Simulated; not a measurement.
**In2O3 (R-3c):Y_In, thermodynamic levels from a 80-atom cell**

Charge states of Y_In in In2O3 (R-3c), set against the band edges. Model: a cell of 80 host atoms with 1 In taken out and 1 Y put in.

Main program and level: unnamed code; place-levels on r2SCAN runs: charge-transition levels and formation energies with image-charge correction and potential alignment at the atomic sites; PAW set soft_1.

Experimental background.

“Fabrication and performance enhancement of an In2O3/BiVO4 heterojunction for N-butanol gas sensing applications” (2024, pmc:11650617) reports for In2O3, rhombohedral (corundum-type), from the matched diffraction card and hexagonal indexing, by UV-visible absorption, Tauc-type extrapolation (hydrothermally grown microspheres, annealed at 400 C): band gap (optical gap from linear extrapolation of the absorption edge) 3.08 eV [Tauc-type extrapolation of powder absorption edge; transition type (direct or indirect) …].

**1. Starting point**

The cell holds 80 atoms: 31 In, 1 Y and 48 O. Cell: a = 11.607 Å, b = 11.607 Å, c = 11.607 Å, α = 56.7°, β = 56.7°, γ = 56.7°. It derives from In2O3 (space group R-3c). Nearest the centre at fractional (0.429, 0.429, 0.429): Y2 at 0.00 Å, O50 at 2.13 Å, O28 at 2.13 Å, O19 at 2.13 Å, O27 at 2.26 Å, O16 at 2.26 Å, O45 at 2.26 Å, In1 at 3.12 Å.

Structure file:

```xyz
80
Lattice="5.5087 3.1804 9.7090 -5.5087 3.1804 9.7090 0.0000 -6.3609 9.7090" Properties=species:S:1:pos:R:3 pbc="T T T"
In    0.0000    0.0000    9.3634
Y     0.0000    0.0000   12.4819
In    0.0000    0.0000    5.2001
In    0.0000    0.0000    2.0816
O    -1.9374   -0.1753    6.0681
O     0.8169    1.7655    6.0681
O     1.1205   -1.5902    6.0681
O     1.9374    0.1753    8.4954
O    -1.1205    1.5902    8.4954
O    -0.8169   -1.7655    8.4954
In    0.0000   -3.1804   14.2179
In    0.0000   -3.1804   17.3364
In    0.0000   -3.1804   10.0546
In    0.0000   -3.1804    6.9361
O    -1.9374   -3.3557   10.9226
O     0.8169   -1.4149   10.9226
O     1.1205   -4.7707   10.9226
O     1.9374   -3.0052   13.3499
O    -1.1205   -1.5902   13.3499
O    -0.8169   -4.9460   13.3499
In   -2.7543    1.5902   14.2179
In   -2.7543    1.5902   17.3364
In   -2.7543    1.5902   10.0546
In   -2.7543    1.5902    6.9361
O    -4.6918    1.4149   10.9226
O    -1.9374    3.3557   10.9226
O    -1.6338    0.0000   10.9226
O    -0.8169    1.7655   13.3499
O    -3.8749    3.1804   13.3499
O    -3.5713   -0.1753   13.3499
In   -2.7543   -1.5902   19.0724
In   -2.7543   -1.5902   22.1909
In   -2.7543   -1.5902   14.9091
In   -2.7543   -1.5902   11.7906
O    -4.6918   -1.7655   15.7771
O    -1.9374    0.1753   15.7771
O    -1.6338   -3.1804   15.7771
O    -0.8169   -1.4149   18.2044
O    -3.8749    0.0000   18.2044
O    -3.5713   -3.3557   18.2044
In    2.7543    1.5902   14.2179
In    2.7543    1.5902   17.3364
In    2.7543    1.5902   10.0546
In    2.7543    1.5902    6.9361
O     0.8169    1.4149   10.9226
O     3.5713    3.3557   10.9226
O     3.8749    0.0000   10.9226
O     4.6918    1.7655   13.3499
O     1.6338    3.1804   13.3499
O     1.9374   -0.1753   13.3499
In    2.7543   -1.5902   19.0724
In    2.7543   -1.5902   22.1909
In    2.7543   -1.5902   14.9091
In    2.7543   -1.5902   11.7906
O     0.8169   -1.7655   15.7771
O     3.5713    0.1753   15.7771
O     3.8749   -3.1804   15.7771
O     4.6918   -1.4149   18.2044
O     1.6338    0.0000   18.2044
O     1.9374   -3.3557   18.2044
In    0.0000    3.1804   19.0724
In    0.0000    3.1804   22.1909
In    0.0000    3.1804   14.9091
In    0.0000    3.1804   11.7906
O    -1.9374    3.0052   15.7771
O     0.8169    4.9460   15.7771
O     1.1205    1.5902   15.7771
O     1.9374    3.3557   18.2044
O    -1.1205    4.7707   18.2044
O    -0.8169    1.4149   18.2044
In    0.0000    0.0000   23.9269
In    0.0000    0.0000   27.0454
In    0.0000    0.0000   19.7636
In    0.0000    0.0000   16.6451
O    -1.9374   -0.1753   20.6316
O     0.8169    1.7655   20.6316
O     1.1205   -1.5902   20.6316
O     1.9374    0.1753   23.0589
O    -1.1205    1.5902   23.0589
O    -0.8169   -1.7655   23.0589
```

Known beforehand: the electronic dielectric constant, (5.22, 5.22, 4.98), and the static one, (12.14, 12.14, 15.15), computed on the host (DFPT, PBEsol, on the r2SCAN cell), and a cell off the functional's own equilibrium shifts the ionic part.

The cell's shortest repeat is 11.0 Å.

**2. The runs of each charge state**

Levels follow from differences of total energies between charge states, each relaxed by itself.

Random displacements of about 0.05 Å break the site symmetry at the start, so that the relaxation can reach a distorted minimum if there is one. Forces are taken at one point at (¼, ¼, ¼). The cell holds 1 electron more than the neutral one, with a uniform background that keeps it neutral on the whole. The electron count is odd, so at least one spin is unpaired; this run locks the moment at 1 μB.

The sampling was tested on the host first: at the k-points planned (1x1x1 shifted 0.25 0.25 0.25) its energy lies 0.006 eV an atom from the dense-mesh value, under the bound of 0.02 eV set for this test; that bounds the host's error, not the defect's.

One state's input; the others differ in charge, spin, start and seed, and in occupations where the table says so.

qm1_M1.relax/input.yaml

```yaml
crystal:
  lattice:
    - [2.75434774, 1.59022343, 4.85449674]
    - [-2.75434774, 1.59022343, 4.85449674]
    - [0.0, -3.1804468, 4.85449676]
  atoms:
    - { symbol: In, position: [0.64293421, 0.64293421, 0.64293421] }
    - { symbol: In, position: [0.85706579, 0.85706579, 0.85706579] }
    - { symbol: In, position: [0.35706579, 0.35706579, 0.35706579] }
    - { symbol: In, position: [0.14293421, 0.14293421, 0.14293421] }
    - { symbol: O, position: [0.04658888, 0.75, 0.45341112] }
    - { symbol: O, position: [0.75, 0.45341112, 0.04658888] }
    - { symbol: O, position: [0.45341112, 0.04658888, 0.75] }
    - { symbol: O, position: [0.95341112, 0.25, 0.54658888] }
    - { symbol: O, position: [0.54658888, 0.95341112, 0.25] }
    - { symbol: O, position: [0.25, 0.54658888, 0.95341112] }
  supercell: [2, 2, 2]
  defects: [{ substitution: { at: 1, symbol: "Y" } }]
total_charge: -1
basis:
  ecutwfc: 500
  xc_grid: 2
hamiltonian:
  xc: r2scan
  pseudopotentials: { kind: paw, paw: { folder: soft_1 } }
kpoints:
  mp_grid: { grid: [1, 1, 1], shift: [0.25, 0.25, 0.25] }
magnetization:
  spin_polarized: true
  initial_magnetization: 1
  spin_locking: { lock_magnetization: hard }
scf:
  occupations: { method: fixed }
  max_iter: 60
output:
  forces: true
  charged_corrections:
    epsilon: [5.22, 5.22, 4.98]
    static_epsilon: [12.14, 12.14, 15.15]
relax:
  f_tol: 0.02
  max_steps: 80
  random_displacement: { amplitude: 0.05, seed: 3822 }
checkpoint:
  write: "../qm1_M1.relax.run"
  compress: false
  write_wavefunctions: true
  write_every: 100000
```

Command:

```console
> dft run input.yaml --threads 4 --pin off --max-ram 15073MiB --backend cpu --events-out ev --progress --plain --runs-dir out
```

The relaxed structure is kept and the sampling changed to a 2×2×2 shifted mesh.

The run of this state that the levels use, under r2SCAN:

qm1_M1.point/input.yaml

```yaml
crystal:
  checkpoint: "../qm1_M1.relax.run"
  host: checkpoint
total_charge: -1
basis:
  ecutwfc: 500
  xc_grid: 2
hamiltonian:
  xc: r2scan
  pseudopotentials: { kind: paw, paw: { folder: soft_1 } }
kpoints:
  mp_grid: { grid: [2, 2, 2], shift: [0.5, 0.5, 0.5] }
magnetization:
  spin_polarized: true
  initial_magnetization: 1
  spin_locking: { lock_magnetization: hard }
scf:
  occupations: { method: fermi_dirac, width: 0.01 }
  max_iter: 60
output:
  forces: true
  eigenvalues: true
  charged_corrections:
    epsilon: [5.22, 5.22, 4.98]
    static_epsilon: [12.14, 12.14, 15.15]
    defect_position: [0.428533, 0.428533, 0.428533]
  eigenstates: { localisation: true }
  populations: true
  efg: {}
  band_densities: [{ bands: [v1, v1] }, { bands: [c1, c1] }]
  write_density: true
  write_potential: true
  volumetric_format: npy
checkpoint:
  read: "../qm1_M1.relax.run"
  write: "../qm1_M1.point.run"
  compress: false
  write_wavefunctions: false
  write_every: 100000
```

Relaxations under r2SCAN at one point at (¼, ¼, ¼); times on 4 threads of Arm Neoverse V1, shared host:

```csv
charge,moment (μB),occupations,outcome,steps,largest displacement against the far atoms (Å),time
−1,1,fixed,converged,5,0.08,10 min
0,0,fixed,converged,5,0.08,4.6 min
+1,1,fixed,converged,6,0.09,20 min
```

Single points under r2SCAN at a 2×2×2 shifted mesh; times on 4 threads of Arm Neoverse V1, shared host:

```csv
charge,moment (μB),occupations,outcome,time
−1,1,fermi-dirac,converged,10 min
0,0,fermi-dirac,converged,2.4 min
+1,1,fermi-dirac,converged,14 min
```

Distances (Å) from Y2 to the nearest atoms after relaxation with r2SCAN:

```csv
charge,moment (μB),1.,2.,3.,4.,5.,6.
−1,1,O 2.19,O 2.19,O 2.19,O 2.33,O 2.33,O 2.33
0,0,O 2.19,O 2.19,O 2.19,O 2.33,O 2.33,O 2.33
+1,1,O 2.19,O 2.19,O 2.19,O 2.33,O 2.33,O 2.33
```

**3. Placing the levels, r2SCAN**

A charged cell interacts with its images and the background, and its potential has another zero than the host's. place-levels removes the first by a point-charge model, screened by the static dielectric constant since the ions have relaxed around the charge, and the second by comparing potentials at atoms far from the defect.

The host is a run of the defect-free crystal in the same cutoffs, grids and k-points, so that basis and sampling errors cancel in part in the differences. The host is run in a cell of 10 atoms on a matching mesh. Its band edges are searched through the zone by a band path, so the gap is smaller than, or equal to, that on the mesh. Chemical potentials are energies per atom of In (body-centred tetragonal) and Y (hcp), run with the same functional and cutoff.

levels.point.yaml

```yaml
host:
  run: host.point.run
states: [qm1_M1.point.run, q0.point.run, qp1_M1.point.run]
geometry_from:
  qm1_M1.point.run: qm1_M1.relax.run
  q0.point.run: q0.relax.run
  qp1_M1.point.run: qp1_M1.relax.run
  host.point.run: host.relax.run
chemical_potentials:
  In:
    energy: -5611.882005
    dataset: <sha256 of the dataset>
  "Y":
    energy: -3859.72699
    dataset: "<sha256 of the dataset>"
epsilon: [5.22, 5.22, 4.98]
static_epsilon: [12.14, 12.14, 15.15]
vertical:
  - { from: qm1_M1.point.run, to: qm1_M1.point_neutral.run }
  - { from: qp1_M1.point.run, to: qp1_M1.point_neutral.run }
```

Command:

```console
> dft place-levels levels.point.yaml -- --threads 4 --pin off --max-ram 15073MiB
```

Numbers of over 12 decimals in the logs are rounded to 6 here.

The log of the run:

```text
[... repeated set-up lines and file paths are left out, and long positions are rounded to six places ...]
(+1/0) 0.000 eV above the valence edge (-0.108 eV without the band-filling correction), 1.801 eV under the conduction edge
(0/-1) 1.815 eV above the valence edge (+3.168 eV without the band-filling correction), in the conduction band
formation energy of charge +1: -4.823 eV with the Fermi level at the valence edge
formation energy of charge 0: -4.823 eV with the Fermi level at the valence edge
formation energy of charge -1: -3.008 eV with the Fermi level at the valence edge
vertical -1 to 0: no energy, since no alignment is typed
  the change from vertical[0].from (qm1_M1.point.run) to vertical[0].to (qm1_M1.point_neutral.run): by its potential at epsilon [5.22, 5.22, 4.98] it stands at 0.930 0.931 0.931, with an rms radius of about 6.6 Å (3.8 3.8 3.8 Å across the planes of the cell's [...]
vertical +1 to 0: no energy, since no alignment is typed
  the change from vertical[1].from (qp1_M1.point.run) to vertical[1].to (qp1_M1.point_neutral.run): by its potential at epsilon [5.22, 5.22, 4.98] it is spread over the cell along a vector, with an rms radius of about 7.1 Å (4.2 4.4 3.6 Å across the planes of [...]
  edges by r2scan, gap 1.801 eV; the host is sampled to repeats of 22.03 Å
  the defect's cells are sampled to repeats of 22.03 Å, like sampling
  charge +1: -205154.5527 eV with its correction of +0.131 eV, at epsilon [12.14, 12.14, 15.15], aligned at sites: -0.0273 eV, mean over 29 atomic sites at or beyond 5.51 Å from the host's site at [0.4285, 0.4285, 0.4285] by the defect at [0.4285, 0.4285, [...]
  states[2] (qp1_M1.point.run): levels filled in part (TS 0.015 eV): its energy is of no whole electron's
  charge 0: +0.000 eV for its dipole among its images, +0.000 omitted
  charge -1: -205134.5345 eV with its correction of +0.055 eV, at epsilon [12.14, 12.14, 15.15], aligned at sites: +0.1031 eV, mean over 29 atomic sites at or beyond 5.51 Å from the host's site at [0.4285, 0.4285, 0.4285] by the defect at [0.4285, 0.4285, [...]
  of states[2] (qp1_M1.point.run): it parts from the run at its places by a charge that spreads by about 4.4 Å along one vector (1.6 Å or more is wide), by its potential at epsilon [5.22, 5.22, 4.98], taken for that of held ions (one typed too small widens [...]
  of states[0] (qm1_M1.point.run): it parts from the run at its places by a charge that spreads by about 3.8 Å along one vector (1.6 Å or more is wide), by its potential at epsilon [5.22, 5.22, 4.98], taken for that of held ions (one typed too small widens [...]
  of vertical[0].from (qm1_M1.point.run): its moments are held at its close (magnetization.spin_locking), by a field of 0.475 eV a Bohr magneton, and its energy and levels are of the state that this holds: a run that lets them go can end lower; [...]
  vertical[1].from (qp1_M1.point.run): levels filled in part (TS 0.015 eV): its energy is of no whole electron's
  of vertical[1].from (qp1_M1.point.run): stability_check_not_made; [...]
```

Run time: 0.42 s. Hardware: 4 threads of Arm Neoverse V1, shared host.

Levels between the charges placed, in eV above the valence top:

```csv
,gap (eV),(+1/0),(0/−1)
r2SCAN,1.80,0.00,1.82
```

Corrections by state:

```csv
charge,moment (μB),image terms and alignment (eV),band filling (eV),ε used,"over the lowest of its charge, as the program ranks them, band filling apart (eV)"
+1,1.0,0.131,-0.108,"principal values (12.14, 12.14, 15.15)",0.000
0,0.0,0.000,-,-,0.000
−1,1.0,0.055,-1.353,"principal values (12.14, 12.14, 15.15)",0.000
```

The charged structures listed were also run neutral, and place-levels reads from each pair, by the potential or the spins, how wide the charge is by which they differ; that can be the carrier of either run.

```csv
charge,rms radius (Å),spread where it is widest against the cell (Å),wide from (Å),reading
+1,7.1,4.38,1.57,wide
−1,6.6,3.78,1.57,wide
```

The neutral runs of these pairs need not share the spin of the lowest neutral state, and very wide values only mean spread over the cell.

From the program's caveats on the states, each cut to its opening words:

- charge +1 (1 μB): it parts from the run at its places by a charge that spreads by about 4.4 Å along one vector (1.6 Å or more is wide), by its potential at epsilon [5.22, 5.22, [...]
- charge +1 (1 μB): a band-filling correction moves a carrier to the host's band edge, which changes its energy by -0.108 eV
- charge +1 (1 μB), −1 (1 μB): flagged: stability check not made
- charge −1 (1 μB): it parts from the run at its places by a charge that spreads by about 3.8 Å along one vector (1.6 Å or more is wide), by its potential at epsilon [5.22, 5.22, [...]
- charge −1 (1 μB): a band-filling correction moves a carrier to the host's band edge, which changes its energy by -1.353 eV
- charge −1 (1 μB): its moments are held at its close (magnetization.spin_locking), by a field of 0.475 eV a Bohr magneton, and its energy and levels are of the state that this [...]

The host's formation energy from the elements is -1.822 eV per atom; it sets how far the chemical potentials can move.

Formation energies (eV), In-rich (Δμ(In) = 0.00 eV, Δμ(O) = -3.04 eV, Δμ(Y) = 0.00 eV):

```csv
charge,Fermi level at the valence top,at the conduction bottom
+1,-4.82,-3.02
0,-4.82,-4.82
−1,-3.01,-4.81
```

Formation energies (eV), O-rich (Δμ(O) = 0.00 eV, Δμ(In) = -4.56 eV, Δμ(Y) = 0.00 eV):

```csv
charge,Fermi level at the valence top,at the conduction bottom
+1,-9.38,-7.58
0,-9.38,-9.38
−1,-7.56,-9.36
```

**4. Effect of the sampling**

The relaxations' own energies give the levels at their sampling, for comparison.

levels.relax_mesh.yaml

```yaml
host:
  run: host.relax.run
states: [qm1_M1.relax.run, q0.relax.run, qp1_M1.relax.run]
chemical_potentials:
  In:
    energy: -5611.882005
    dataset: <sha256 of the dataset>
  "Y":
    energy: -3859.72699
    dataset: "<sha256 of the dataset>"
```

Command:

```console
> dft place-levels levels.relax_mesh.yaml -- --threads 4 --pin off --max-ram 15073MiB
```

The log of the run:

```text
(+1/0) 0.004 eV beneath the valence edge (-0.127 eV without the band-filling correction), in the valence band
[...]
formation energy of charge +1: -4.856 eV with the Fermi level at the valence edge
formation energy of charge 0: -4.860 eV with the Fermi level at the valence edge
formation energy of charge -1: -3.047 eV with the Fermi level at the valence edge
  edges by r2scan, gap 1.795 eV; the host is sampled to repeats of 11.02 Å
[... the lines on each state left out ...]
```

It took 0.13 s on 4 threads.

Levels between neighbouring charges, in eV above the valence top:

```csv
,gap (eV),(+1/0),(0/−1)
"one point at (¼, ¼, ¼)",1.80,0.00,1.81
a 2×2×2 shifted mesh,1.80,0.00,1.82
```

Going from one point at (¼, ¼, ¼) to a 2×2×2 shifted mesh moves formation energies against the elements by up to 0.04 eV; band-filling terms, which differ between samplings, are in these energies.

**5. Outcome**

| Quantity | Value |
| --- | --- |
| gap of the host | 1.80 eV (r2SCAN) |
| level (plus 1/0) | 0.00 eV above the valence top (-0.11 eV above the valence top without the band-filling term) |
| level (0/minus 1) | 1.82 eV above the valence top, past the conduction bottom (3.17 eV above the valence top without the band-filling term) |
| lowest of the charges placed, just above the valence top (0.02 eV) | 0 |
| lowest of the charges placed, just below the conduction bottom (0.02 eV) | 0 |
| lowest formation energy at mid-gap of the charges run, In-rich | -4.82 eV |
| lowest formation energy at mid-gap of the charges run, O-rich | -9.38 eV |

What this shows: Of the charges placed (−1, 0 and +1), 0 is the lowest from 0.02 eV above the valence top to 0.02 eV below the conduction bottom, a gap of 1.80 eV. States placed: +1 at 1 μB; 0 at 0 μB; −1 at 1 μB. Other spin states or structures, where not listed, weren't placed. The program finds carriers beyond a band edge of the host and adds a band-filling term at charge −1 (-1.35 eV) and +1 (-0.11 eV); steps to such a charge show no bound level, and a defect level inside a band would be read the same way. Y is taken at its element; compounds, which aren't counted here, bound the chemical potentials and would shift these formation energies. The lowest formation energy (In-rich and O-rich) is negative across the gap, so the defect would form by itself: these chemical potentials lie beyond what competing compounds allow, or the host is unstable against it. Going from one point at (¼, ¼, ¼) to a 2×2×2 shifted mesh moves formation energies against the elements by up to 0.04 eV; band-filling terms, which differ between samplings, are in these energies. Limits: r2SCAN makes the gap too small and tends to spread out bound carriers; where a gas molecule sets a chemical potential or the host's formation energy, its binding is uncorrected; spin–orbit coupling, which can matter with heavy atoms, is left out.

Computed beside measured:

| quantity | measured | r2SCAN |
| --- | --- | --- |
| band gap (least gap of the host; the measured gap is an optical one, which needn't be the least gap) (eV) | 3.08 | 1.80 (-1.28 eV) |

Measured values from pmc:11650617 (2024).

Verdict: The band gap is off by -1.28 eV. Local and semilocal functionals usually give gaps below the measured ones. An optical gap can lie under the band gap by the exciton's binding. Spin-orbit coupling, left out here, can change the gap with such heavy elements. Zero-point and thermal motion shift the measured gap.

[Logs are printed without paths, hosts, clocks, repeated set-up lines and the standing remarks that a program may print on its own settings, such as how far it seeks lower states.]

[Hosts, paths, dates, database ids (printed as entryN), source tags and the programs' standing remarks are cut or masked in the printed files.]

[Where a table of states has a column of steps, it counts the stored structures, which are thinned; the runs took as many ionic steps or more.]

[A defect's name tells the site on which it was built; relaxed atoms can leave that site.]

[For some hosts the program warned that the k-mesh of the response run may be too coarse for force constants and the static dielectric constant; such warnings are not shown here.]
